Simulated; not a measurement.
# V_Ce (−2) in a 81-atom cell of CeO2 (Fm-3m)

Aim: the structure, spin and electronic states of V_Ce in CeO2 (Fm-3m) with charge −2. The model is a cell of 81 host atoms with 1 Ce taken out.

Program: an electronic-structure code. Level of theory: plane-wave PAW DFT, PBEsol+U (5 eV); relaxation and single points of a defect supercell at fixed charge in a uniform background. Results are calculated unless marked as measured.

In doubt: a part-filled 4f shell, where there is one, can sit in one of many states, so energies may not be the lowest and differences between runs may mislead; derivatives with an open 4f shell can jump between states, which bears on forces and vibrations.

**1. The starting structure**

The cell holds 80 atoms: 26 Ce and 54 O. Cell: a = 11.485 Å, b = 11.485 Å, c = 11.485 Å, α = 60.0°, β = 60.0°, γ = 60.0°. It derives from CeO2 (space group Fm-3m). Nearest the centre at fractional (0.667, 0.333, 0.667): O60 at 2.34 Å, O33 at 2.34 Å, O36 at 2.34 Å, O44 at 2.34 Å, O68 at 2.34 Å, O42 at 2.34 Å, O70 at 2.34 Å, O62 at 2.34 Å. The cell carries charge −2.

Structure file:

```xyz
80
Lattice="0.0000 8.1214 8.1214 8.1214 0.0000 8.1214 8.1214 8.1214 0.0000" Properties=species:S:1:pos:R:3 pbc="T T T"
Ce    0.0000    0.0000    0.0000
O     1.3536    1.3536    1.3536
O     4.0607    4.0607    4.0607
Ce    2.7071    2.7071    0.0000
O     4.0607    4.0607    1.3536
O     6.7678    6.7678    4.0607
Ce    5.4143    5.4143    0.0000
O     6.7678    6.7678    1.3536
O     9.4750    9.4750    4.0607
Ce    2.7071    0.0000    2.7071
O     4.0607    1.3536    4.0607
O     6.7678    4.0607    6.7678
Ce    5.4143    2.7071    2.7071
O     6.7678    4.0607    4.0607
O     9.4750    6.7678    6.7678
Ce    8.1214    5.4143    2.7071
O     9.4750    6.7678    4.0607
O    12.1821    9.4750    6.7678
Ce    5.4143    0.0000    5.4143
O     6.7678    1.3536    6.7678
O     9.4750    4.0607    9.4750
Ce    8.1214    2.7071    5.4143
O     9.4750    4.0607    6.7678
O    12.1821    6.7678    9.4750
Ce   10.8286    5.4143    5.4143
O    12.1821    6.7678    6.7678
O    14.8893    9.4750    9.4750
Ce    0.0000    2.7071    2.7071
O     1.3536    4.0607    4.0607
O     4.0607    6.7678    6.7678
Ce    2.7071    5.4143    2.7071
O     4.0607    6.7678    4.0607
O     6.7678    9.4750    6.7678
Ce    5.4143    8.1214    2.7071
O     6.7678    9.4750    4.0607
O     9.4750   12.1821    6.7678
Ce    2.7071    2.7071    5.4143
O     4.0607    4.0607    6.7678
O     6.7678    6.7678    9.4750
Ce    5.4143    5.4143    5.4143
O     6.7678    6.7678    6.7678
O     9.4750    9.4750    9.4750
Ce    8.1214    8.1214    5.4143
O     9.4750    9.4750    6.7678
O    12.1821   12.1821    9.4750
Ce    5.4143    2.7071    8.1214
O     6.7678    4.0607    9.4750
O     9.4750    6.7678   12.1821
Ce    8.1214    5.4143    8.1214
O     9.4750    6.7678    9.4750
O    12.1821    9.4750   12.1821
Ce   10.8286    8.1214    8.1214
O    12.1821    9.4750    9.4750
O    14.8893   12.1821   12.1821
Ce    0.0000    5.4143    5.4143
O     1.3536    6.7678    6.7678
O     4.0607    9.4750    9.4750
Ce    2.7071    8.1214    5.4143
O     4.0607    9.4750    6.7678
O     6.7678   12.1821    9.4750
Ce    5.4143   10.8286    5.4143
O     6.7678   12.1821    6.7678
O     9.4750   14.8893    9.4750
Ce    2.7071    5.4143    8.1214
O     4.0607    6.7678    9.4750
O     6.7678    9.4750   12.1821
Ce    5.4143    8.1214    8.1214
O     6.7678    9.4750    9.4750
O     9.4750   12.1821   12.1821
O     9.4750   12.1821    9.4750
O    12.1821   14.8893   12.1821
Ce    5.4143    5.4143   10.8286
O     6.7678    6.7678   12.1821
O     9.4750    9.4750   14.8893
Ce    8.1214    8.1214   10.8286
O     9.4750    9.4750   12.1821
O    12.1821   12.1821   14.8893
Ce   10.8286   10.8286   10.8286
O    12.1821   12.1821   12.1821
O    14.8893   14.8893   14.8893
```

Screening for the image-charge correction: ε∞ = 6.59, ε0 = 24.95, computed on the host (DFPT, PBEsol+U).

The cell's shortest repeat is 11.5 Å.

Spin is on, and the cell's moment is fixed at 2 μB.

**2. Geometry, PBEsol+U (5 eV)**

Random displacements of about 0.05 Å break the site symmetry at the start, so that the relaxation can reach a distorted minimum if there is one. Forces are taken at the zone centre alone. The cell holds 2 electrons more than the neutral one, with a uniform background that keeps it neutral on the whole. The moment is locked at 2 μB to get this spin state; other moments, where tried, are runs of their own.

qm2_M2.relax/input.yaml

```yaml
crystal:
  lattice:
    - [0.0, 2.70713888, 2.70713888]
    - [2.70713888, 0.0, 2.70713888]
    - [2.70713888, 2.70713888, 0.0]
  atoms:
    - { symbol: Ce, position: [0.0, 0.0, 0.0] }
    - { symbol: O, position: [0.25, 0.25, 0.25] }
    - { symbol: O, position: [0.75, 0.75, 0.75] }
  supercell: [3, 3, 3]
  defects: [{ vacancy: 69 }]
total_charge: -2
basis:
  ecutwfc: 420
  xc_grid: 2
hamiltonian:
  xc: pbesol
  hubbard:
    sites: [{ species: Ce, l: f, u_eff: 5.0 }]
    projectors: ortho-atomic
  pseudopotentials: { kind: paw, paw: { folder: soft_1 }, xc_functional: pbe }
kpoints:
  mp_grid: { grid: [1, 1, 1] }
magnetization:
  spin_polarized: true
  initial_magnetization: 2
  spin_locking: { lock_magnetization: hard }
scf:
  occupations: { method: fixed }
  max_iter: 80
output:
  forces: true
  charged_corrections:
    epsilon: 6.59
    static_epsilon: 24.95
    defect_position: [0.666667, 0.333333, 0.666667]
relax:
  f_tol: 0.02
  max_steps: 60
  random_displacement: { amplitude: 0.05, seed: 282 }
checkpoint:
  write: "../qm2_M2.relax.run"
  compress: false
  write_wavefunctions: true
  write_every: 100000
```

Started as:

```console
$ dft run input.yaml --threads 4 --pin off --max-ram 17899MiB --backend cpu --events-out ev --progress --plain --runs-dir out
```

Numbers of over 12 decimals in the logs are rounded to 6 here.

The program printed:

```text
[... repeated set-up lines and file paths are left out, and long positions are rounded to six places ...]
Engine: dft, aarch64-unknown-linux-gnu
Pseudopotentials: kind: paw
Pseudopotential: Ce, paw, valence charge 12, recommended cutoff 420 eV (normal), soft_1/Ce.paw
Pseudopotential: O, paw, valence charge 6, recommended cutoff 420 eV (normal), soft_1/O.paw
Functional definition: PBEsol
  exchange = pbesol_x
  correlation = pbesol_c
Crystal: 80 atoms, lattice volume = 1071.335 Å³
Basis set: ecut = 420 eV, 20875 PW (Γ), exchange–correlation on 160×160×160 points (8 copies of the dense FFT grid, shifted against one another)
Bands: 400, of which v1, the nominal top of the filled ones, is band 319 counted from 1 (318 counted from 0)
Symmetry: 1 space group operations
k-points: 1
Non-local potential: Ce, projectors of the file, l = 0: 3, l = 1: 2, l = 2: 2, l = 3: 3
Non-local potential: O, projectors of the file, l = 0: 2, l = 1: 2, l = 2: 1
PAW form: soft (Blöchl's): semilocal exchange-correlation on the pseudo side does not see the compensation charge
PAW frozen core: Ce, regenerated for the run's functional, and the local potential with it (the file was generated under x = pbe(κ = 0.804, μ = 0.219515), c = pbe(β = 0.066725))
PAW frozen core: O, regenerated for the run's functional, and the local potential with it (the file was generated under x = pbe(κ = 0.804, μ = 0.219515), c = pbe(β = 0.066725))
PAW one-centre angular grid: Ce, 590 points (default); XC on 64 Gauss nodes
PAW one-centre angular grid: O, 110 points (default); XC on 64 Gauss nodes
Initial density: superposition of atomic densities (chi_scale 0.1, normalization cell, long waves kept (reshape's long-wave potential 0.39 eV rms))
Starting moments: Σ|m| = 2 μB on 80 of 80 sites
Initial wavefunctions: pseudopotential atomic-orbital guess
Functional: x = pbesol(κ = 0.804, μ = 0.123457), c = pbesol(β = 0.046)
SCF iter   1: F=—  HF=-198962.088082 eV  |F-HF|=—  |Δ(HF+E_count)|=         —  Δρ=4.37e-2 (↑3.85e-2 ↓4.37e-2)  dr2=6.29e1  dr2_m=4.97e-1  M=2.000 μB ∫|m|=2.106 μB  β_m=0.30  ethr=3.10e-3  ⟨swp⟩=5.0  Hψ=2822  notcnv=0  defer=108
preconditioner: auto → Resta (q_TF=auto, 2.502 Å⁻¹)  ε∞=6.5  [insulator: Δε(μ)=0.085 eV  Ē_g=11.695 eV  n_scr=282 (ndim 8)  ℏωp=27.5 eV  f_vac=0.002  ε∞_Penn≈6.5]
spin=Collinear: Resta preconditioning applied to the charge; magnetization (m = ρ↑ − ρ↓) channel mixes plain (no charge-response kernel on spin).
SCF iter   2: F=—  HF=-198951.562196 eV  |F-HF|=—  |Δ(HF+E_count)|=    1.05e1  Δρ=2.68e-2 (↑2.41e-2 ↓2.68e-2)  dr2=1.94e1  dr2_m=3.92e-1  M=2.000 μB ∫|m|=2.120 μB  β_m=0.43  ethr=3.10e-3  ⟨swp⟩=5.5  Hψ=2021  notcnv=0  defer=133
SCF iter   3: F=—  HF=-198949.597245 eV  |F-HF|=—  |Δ(HF+E_count)|=    1.96e0  Δρ=2.20e-2 (↑1.25e-2 ↓2.20e-2)  dr2=1.52e1  dr2_m=4.71e-1  M=2.000 μB ∫|m|=2.519 μB  β_m=0.42  ethr=3.04e-3  ⟨swp⟩=4.5  Hψ=1436  notcnv=0  defer=135
SCF iter   4: F=—  HF=-198948.482106 eV  |F-HF|=—  |Δ(HF+E_count)|=    1.12e0  Δρ=1.13e-2 (↑8.29e-3 ↓1.13e-2)  dr2=4.71e0  dr2_m=1.38e-1  M=2.000 μB ∫|m|=2.355 μB  β_m=0.46  ethr=2.38e-3  ⟨swp⟩=3.0  Hψ=1072  notcnv=0  defer=122
SCF iter   5: F=—  HF=-198948.194546 eV  |F-HF|=—  |Δ(HF+E_count)|=   2.88e-1  Δρ=1.01e-2 (↑4.41e-3 ↓1.01e-2)  dr2=2.41e0  dr2_m=1.86e-1  M=2.000 μB ∫|m|=2.397 μB  β_m=0.47  ethr=7.39e-4  ⟨swp⟩=3.5  Hψ=1133  notcnv=0  defer=151
SCF iter   6: F=—  HF=-198948.160715 eV  |F-HF|=—  |Δ(HF+E_count)|=   3.38e-2  Δρ=1.02e-2 (↑3.10e-3 ↓1.02e-2)  dr2=2.34e0  dr2_m=1.77e-1  M=2.000 μB ∫|m|=2.470 μB  β_m=0.39  ethr=3.78e-4  ⟨swp⟩=3.5  Hψ=1179  notcnv=0  defer=155
SCF iter   7: F=—  HF=-198948.042301 eV  |F-HF|=—  |Δ(HF+E_count)|=   1.18e-1  Δρ=5.75e-3 (↑1.65e-3 ↓5.75e-3)  dr2=6.81e-1  dr2_m=6.24e-2  M=2.000 μB ∫|m|=2.513 μB  β_m=0.35  ethr=3.66e-4  ⟨swp⟩=3.0  Hψ=877  notcnv=0  defer=156
SCF iter   8: F=—  HF=-198948.044901 eV  |F-HF|=—  |Δ(HF+E_count)|=   2.60e-3  Δρ=3.84e-3 (↑1.22e-3 ↓3.84e-3)  dr2=2.64e-1  dr2_m=3.11e-2  M=2.000 μB ∫|m|=2.511 μB  β_m=0.36  ethr=1.07e-4  ⟨swp⟩=3.5  Hψ=949  notcnv=0  defer=158
SCF iter   9: F=—  HF=-198948.056833 eV  |F-HF|=—  |Δ(HF+E_count)|=   1.19e-2  Δρ=2.97e-3 (↑9.66e-4 ↓2.97e-3)  dr2=1.41e-1  dr2_m=2.23e-2  M=2.000 μB ∫|m|=2.505 μB  β_m=0.40  ethr=4.13e-5  ⟨swp⟩=4.0  Hψ=830  notcnv=0  defer=158
SCF iter  10: F=—  HF=-198948.075281 eV  |F-HF|=—  |Δ(HF+E_count)|=   1.84e-2  Δρ=4.48e-3 (↑7.78e-4 ↓4.48e-3)  dr2=2.83e-1  dr2_m=4.31e-2  M=2.000 μB ∫|m|=2.543 μB  β_m=0.32  ethr=2.21e-5  ⟨swp⟩=3.5  Hψ=1067  notcnv=0  defer=152
SCF iter  11: F=—  HF=-198948.078975 eV  |F-HF|=—  |Δ(HF+E_count)|=   3.69e-3  Δρ=1.21e-3 (↑4.95e-4 ↓1.21e-3)  dr2=2.63e-2  dr2_m=3.22e-3  M=2.000 μB ∫|m|=2.536 μB  β_m=0.30  ethr=2.21e-5  ⟨swp⟩=3.5  Hψ=738  notcnv=0  defer=158
SCF iter  12: F=—  HF=-198948.083171 eV  |F-HF|=—  |Δ(HF+E_count)|=   4.20e-3  Δρ=1.10e-3 (↑3.17e-4 ↓1.10e-3)  dr2=1.83e-2  dr2_m=2.84e-3  M=2.000 μB ∫|m|=2.542 μB  β_m=0.29  ethr=4.12e-6  ⟨swp⟩=3.0  Hψ=1055  notcnv=0  defer=158
SCF iter  13: F=—  HF=-198948.086228 eV  |F-HF|=—  |Δ(HF+E_count)|=   3.06e-3  Δρ=1.17e-3 (↑2.02e-4 ↓1.17e-3)  dr2=1.74e-2  dr2_m=3.25e-3  M=2.000 μB ∫|m|=2.549 μB  β_m=0.24  ethr=2.88e-6  ⟨swp⟩=3.0  Hψ=822  notcnv=0  defer=158
SCF iter  14: F=—  HF=-198948.086912 eV  |F-HF|=—  |Δ(HF+E_count)|=   6.83e-4  Δρ=8.02e-4 (↑1.56e-4 ↓8.02e-4)  dr2=8.28e-3  dr2_m=1.54e-3  M=2.000 μB ∫|m|=2.550 μB  β_m=0.37  ethr=2.73e-6  ⟨swp⟩=1.5  Hψ=794  notcnv=0  defer=157
SCF iter  15: F=—  HF=-198948.089951 eV  |F-HF|=—  |Δ(HF+E_count)|=   3.04e-3  Δρ=6.16e-4 (↑1.28e-4 ↓6.16e-4)  dr2=6.93e-3  dr2_m=8.62e-4  M=2.000 μB ∫|m|=2.551 μB  β_m=0.29  ethr=1.30e-6  ⟨swp⟩=2.0  Hψ=931  notcnv=0  defer=157
SCF iter  16: F=—  HF=-198948.090053 eV  |F-HF|=—  |Δ(HF+E_count)|=   1.02e-4  Δρ=3.99e-4 (↑8.57e-5 ↓3.99e-4)  dr2=2.26e-3  dr2_m=3.96e-4  M=2.000 μB ∫|m|=2.552 μB  β_m=0.28  ethr=1.09e-6  ⟨swp⟩=1.5  Hψ=689  notcnv=0  defer=157
SCF iter  17: F=—  HF=-198948.090125 eV  |F-HF|=—  |Δ(HF+E_count)|=   7.27e-5  Δρ=2.28e-4 (↑5.43e-5 ↓2.28e-4)  dr2=7.15e-4  dr2_m=1.33e-4  M=2.000 μB ∫|m|=2.552 μB  β_m=0.26  ethr=3.54e-7  ⟨swp⟩=2.0  Hψ=702  notcnv=0  defer=158
SCF iter  18: F=—  HF=-198948.090249 eV  |F-HF|=—  |Δ(HF+E_count)|=   1.24e-4  Δρ=9.74e-5 (↑3.09e-5 ↓9.74e-5)  dr2=1.67e-4  dr2_m=2.33e-5  M=2.000 μB ∫|m|=2.551 μB  β_m=0.25  ethr=1.12e-7  ⟨swp⟩=2.0  Hψ=942  notcnv=0  defer=158
SCF iter  19: F=—  HF=-198948.090274 eV  |F-HF|=—  |Δ(HF+E_count)|=   2.48e-5  Δρ=6.24e-5 (↑2.02e-5 ↓6.24e-5)  dr2=5.54e-5  dr2_m=1.07e-5  M=2.000 μB ∫|m|=2.551 μB  β_m=0.30  ethr=2.61e-8  ⟨swp⟩=2.0  Hψ=853  notcnv=0  defer=158
[...]
SCF iter   6: F=—  HF=-198950.557656 eV  |F-HF|=—  |Δ(HF+E_count)|=   2.06e-3  Δρ=9.60e-6 (↑8.14e-6 ↓9.60e-6)  dr2=2.65e-6  dr2_m=8.35e-8  M=2.000 μB ∫|m|=2.492 μB  β_m=0.58  ethr=1.49e-9  ⟨swp⟩=2.0  Hψ=1289  notcnv=0  defer=134
SCF iter   7: F=—  HF=-198950.557656 eV  |F-HF|=—  |Δ(HF+E_count)|=   3.86e-7  Δρ=1.72e-5 (↑5.16e-6 ↓1.72e-5)  dr2=6.16e-6  dr2_m=5.30e-7  M=2.000 μB ∫|m|=2.492 μB  β_m=0.47  ethr=4.15e-10  ⟨swp⟩=2.0  Hψ=1279  notcnv=0  defer=135  recentre
SCF iter   8: F=—  HF=-198950.557656 eV  |F-HF|=—  |Δ(HF+E_count)|=   1.93e-7  Δρ=8.47e-6 (↑2.83e-6 ↓8.47e-6)  dr2=1.61e-6  dr2_m=1.16e-7  M=2.000 μB ∫|m|=2.492 μB  β_m=0.39  ethr=4.15e-10  ⟨swp⟩=2.5  Hψ=1133  notcnv=0  defer=134
SCF iter   9: F=—  HF=-198950.557656 eV  |F-HF|=—  |Δ(HF+E_count)|=   2.86e-8  Δρ=2.37e-6 (↑1.48e-6 ↓2.37e-6)  dr2=1.92e-7  dr2_m=9.66e-9  M=2.000 μB ∫|m|=2.492 μB  β_m=0.53  ethr=2.53e-10  ⟨swp⟩=2.0  Hψ=899  notcnv=0  defer=134
iter 10 did not close the SCF: its close was put off for a magnetic moment that had not settled (scf_convergence_deferred on its scf_iter line)
SCF iter  10: F=-198950.557656 eV  HF=-198950.557656 eV  |F-HF|=2.83e-8  |Δ(HF+E_count)|=   5.19e-8  Δρ=1.72e-6 (↑1.02e-6 ↓1.72e-6)  dr2=9.61e-8  dr2_m=5.03e-9  M=2.000 μB ∫|m|=2.492 μB  β_m=0.66  ethr=1.57e-11  ⟨swp⟩=4.0  Hψ=2065  notcnv=0
SCF iter  11: F=—  HF=-198950.557656 eV  |F-HF|=—  |Δ(HF+E_count)|=   6.70e-8  Δρ=2.26e-6 (↑1.20e-6 ↓2.26e-6)  dr2=1.38e-7  dr2_m=5.27e-9  M=2.000 μB ∫|m|=2.492 μB  β_m=0.50  ethr=1.51e-11  ⟨swp⟩=3.0  Hψ=1358  notcnv=0  defer=134
iter 12 did not close the SCF: its close was put off for a magnetic moment that had not settled (scf_convergence_deferred on its scf_iter line)
SCF iter  12: F=-198950.557656 eV  HF=-198950.557656 eV  |F-HF|=7.74e-9  |Δ(HF+E_count)|=   2.39e-9  Δρ=1.09e-6 (↑3.77e-7 ↓1.09e-6)  dr2=2.77e-8  dr2_m=1.98e-9  M=2.000 μB ∫|m|=2.492 μB  β_m=0.44  ethr=1.51e-11  ⟨swp⟩=2.0  Hψ=2383  notcnv=0
SCF iter  13: F=-198950.557656 eV  HF=-198950.557656 eV  |F-HF|=4.42e-9  |Δ(HF+E_count)|=   4.86e-9  Δρ=3.98e-7 (↑3.04e-7 ↓3.98e-7)  dr2=5.63e-9  dr2_m=2.38e-10  M=2.000 μB ∫|m|=2.492 μB  ethr=4.35e-12  ⟨swp⟩=2.0  Hψ=1880  notcnv=0
SCF 7 converged in 13 iterations: F = -198950.557656 eV  dr2 = 5.63e-9
relax step   7: F+E_penalty+E_count = -198950.55765592 eV  Δ(F+E_penalty+E_count) = -6.501e-4 eV  max|allowed force component| = 9.818e-3 eV/Å  Δτ_max = 0.0059 Å  (13 SCF iters, accepted)
NSCF: frozen V_eff on 1 k-points
the band table was solved once a step of the walk had ended and its energy, with any forces and stress, was formed, with the checks that follow a solve (3221 applications of the Hamiltonian). They found nothing against the state; [...]
SCF converged after 13 iterations
Stability checked in part: among states of this total moment the steps that led to this state did not find it unstable. No probe was made; neither looks for a lower state of another moment (fixed_total_moment; see scf.lower_state_search)
Magnetization: 2.0000 μB (320.0000 up, 318.0000 down)
Absolute magnetization: 2.5037 μB (∫|ρ↑−ρ↓|, with the PAW one-centre terms)
Spin contamination: 0.0137 ħ² per cell (⟨S²⟩ above its minimum at these occupations)
Per-site moments (μB) at R_I (Å): [(0.00103827, 0.954427), (0.00286846, 0.960133), (0.00928566, 0.964311), [... 77 left out ...]
Free energy (F): -198950.557656 eV
Harris-Foulkes:  -198950.557656 eV  (|F-HF|=4.42e-9)
Internal energy: -198950.557656 eV  (E = F + TS)
E sigma→0 (E₀):  -198950.557656 eV
Fermi energy:    10.544650 (↑ 10.378235, ↓ 10.544650) eV
--- Per-component energies (eV) ---
  E_band       = 196.440150
  E_kinetic    = 15494.220461
  E_local      = -26087.803118  (includes V_loc(G=0)·N_el)
  E_nonlocal   = 5168.188483
  E_hartree    = 9739.301820
  E_xc         = -7767.681082
  E_vxc        = -9569.450834  (∫ρ·V_xc dr)
  E_hubbard    = 46.468613  (on-site DFT+U / exact-exchange correction)
  E_vhub       = 42.354691  (the Hubbard potential's part of the band-sum identity)
  E_paw        = -150898.330277  (= ΣΔE_a)
  E_vpaw       = -4329.712130  (= ΣTr[D̂ρ^β])
  E_aug_tail   = 0.041467  (compensation charges beyond the density's cutoff)
  E_ewald      = -44652.741659
  E_core_change = 7.777637  (= ΣΔE_core)
  E_smearing   = -0.000000  (= −TS)
  E_closure    = 0.000000  (closes the sum)
  E_deformation_potential = -43.042689  (in the stress; not in F)
  Σ components = -198950.557656   (vs F -198950.557656, Δ=0.00e0)
--- Forces (eV/Å), atoms counted from 1 ---
  atom   1  Ce     0.00420709     0.00249117     0.00574822
  atom   2  O     -0.00005129    -0.00202038    -0.00129910
  [... 30 atoms left out ...]
  atom  33  O     -0.00229755     0.00026758    -0.00129514
  [... 2 atoms left out ...]
  atom  36  O      0.00536791     0.00513732     0.00035205
  [... 5 atoms left out ...]
  atom  42  O      0.00549492     0.00178238     0.00566788
  [... 1 atom left out ...]
  atom  44  O      0.00179779    -0.00519365    -0.00542562
  [... 15 atoms left out ...]
  atom  60  O      0.00123286     0.00563327     0.00272797
  [... 1 atom left out ...]
  atom  62  O     -0.00362753    -0.00131698    -0.00482605
  [... 1 atom left out ...]
  atom  64  Ce    -0.00384215     0.00045930     0.00104827
  [... 3 atoms left out ...]
  atom  68  O     -0.00605894    -0.00400336    -0.00100402
  [... 1 atom left out ...]
  atom  70  O      0.00420901     0.00261291     0.00376597
  [... 7 atoms left out ...]
  atom  78  Ce    -0.00128670     0.00099798    -0.00530948
  [... 2 atoms left out ...]
  max |Σ_I F_I| component: 1.36e-5 eV/Å
--- Charged-cell corrections in eV (Makov–Payne, q = -2.000 e, ε = 24.950) ---
  F (periodic)     = -198950.557656  (uncorrected; the corrections below are reported, never added to it)
  E_corr1          = +0.325818  (monopole, q²α_M/2εL)
  F Makov-Payne    = -198950.231837  (F + E_corr1; no measured alignment; for a localised charge, not one spread in a band: unchecked)
  no potential alignment in this run, which stands beside a crystal: run the host's input off dft write-host-input, and read the two finished runs by dft place-levels (neither reads a slab, a wire or a sheet, whose cell leaves a vacuum)
--- Band table (eV) ---
  k-point 0 ↑: bands = ["-23.0831", "-22.9812", "-22.9480", "-22.9478", [... 392 left out ...] "13.1220", "13.1261", "13.1264", "13.1300"]
  k-point 0 ↓: bands = ["-23.0842", "-22.9816", "-22.9500", "-22.9498", [... 392 left out ...] "13.1115", "13.1146", "13.1205", "13.1209"]
Occupation matrices written to <dir>
--- The result so far, ahead of a search for a lower minimum behind the relaxation; the run's own can be another ---
--- Relaxed structure (7 steps of the walk, 7 accepted, 0 SCFs on fresh bases) ---
  F+E_penalty+E_count = -198950.55765592 eV   max|allowed force component| = 9.818e-3 eV/Å
  atoms:
    - { symbol: Ce, position: [0.000311, 8.53837763190699e-5, -0.000152] }
    - { symbol: O, position: [0.082925, 0.083061, 0.082461] }
    [... 30 atoms left out ...]
    - { symbol: O, position: [0.579618, 0.246722, 0.579171] }
    [... 2 atoms left out ...]
    - { symbol: O, position: [0.576343, 0.243297, 0.936110] }
    [... 5 atoms left out ...]
    - { symbol: O, position: [0.576420, 0.603359, 0.575950] }
    [... 1 atom left out ...]
    - { symbol: O, position: [0.397046, 0.423751, 0.756205] }
    [... 15 atoms left out ...]
    - { symbol: O, position: [0.936549, 0.243397, 0.575838] }
    [... 1 atom left out ...]
    - { symbol: O, position: [0.757004, 0.063378, 0.756493] }
    [... 1 atom left out ...]
    - { symbol: Ce, position: [0.665115, 0.332122, -0.001418] }
    [... 3 atoms left out ...]
    - { symbol: O, position: [0.756702, 0.423846, 0.396424] }
    [... 1 atom left out ...]
    - { symbol: O, position: [0.753507, 0.420471, 0.753064] }
    [... 7 atoms left out ...]
    - { symbol: Ce, position: [0.665219, 0.666010, 0.664700] }
    [... 82 atoms left out ...]
```

It took 6.4 min on 4 threads of Arm Neoverse V2, shared host; peak memory 2.8 GiB.

Relaxation path:

| step | energy less that of the first step (eV) | largest force component (eV/Å) |
| --- | --- | --- |
| 1 | 0.0000 | 1.8232 |
| 2 | -1.7545 | 1.2113 |
| 3 | -2.4010 | 0.2203 |
| 4 | -2.4071 | 0.2174 |
| 5 | -2.4641 | 0.0455 |
| 6 | -2.4667 | 0.0249 |
| 7 | -2.4674 | 0.0098 |

The atoms that moved most (Å, from the sites as typed, ahead of the random displacement, the mean shift of all atoms taken out):

| atom | dx | dy | dz | length |
| --- | --- | --- | --- | --- |
| O62 | -0.107 | 0.114 | -0.107 | 0.190 |
| O36 | 0.106 | 0.106 | -0.113 | 0.187 |
| O60 | -0.112 | 0.105 | 0.106 | 0.187 |
| O42 | 0.105 | -0.111 | 0.105 | 0.185 |
| O68 | -0.104 | -0.105 | 0.111 | 0.185 |
| O44 | 0.110 | -0.104 | -0.103 | 0.184 |
| O33 | -0.058 | -0.059 | -0.058 | 0.102 |
| O70 | 0.058 | 0.058 | 0.058 | 0.100 |

The largest force component ends at 0.0098 eV/Å, within the tolerance of 0.02 eV/Å. The energy fell by 2.47 eV, counted from the randomly displaced start.

Neighbours of the ideal centre at the end:

| atom | distance (Å) |
| --- | --- |
| O70 | 2.442 |
| O33 | 2.449 |
| O36 | 2.527 |
| O44 | 2.528 |
| O60 | 2.531 |
| O62 | 2.532 |
| O42 | 2.532 |
| O68 | 2.534 |

(Continued in part 2 of 3.)

[Logs are printed without paths, hosts, clocks, repeated set-up lines and the standing remarks that a program may print on its own settings, such as how far it seeks lower states.]

[Hosts, paths, dates, database ids (printed as entryN), source tags and the programs' standing remarks are cut or masked in the printed files.]

[A defect's name tells the site on which it was built; relaxed atoms can leave that site.]

[For some hosts the program warned that the k-mesh of the response run may be too coarse for force constants and the static dielectric constant; such warnings are not shown here.]
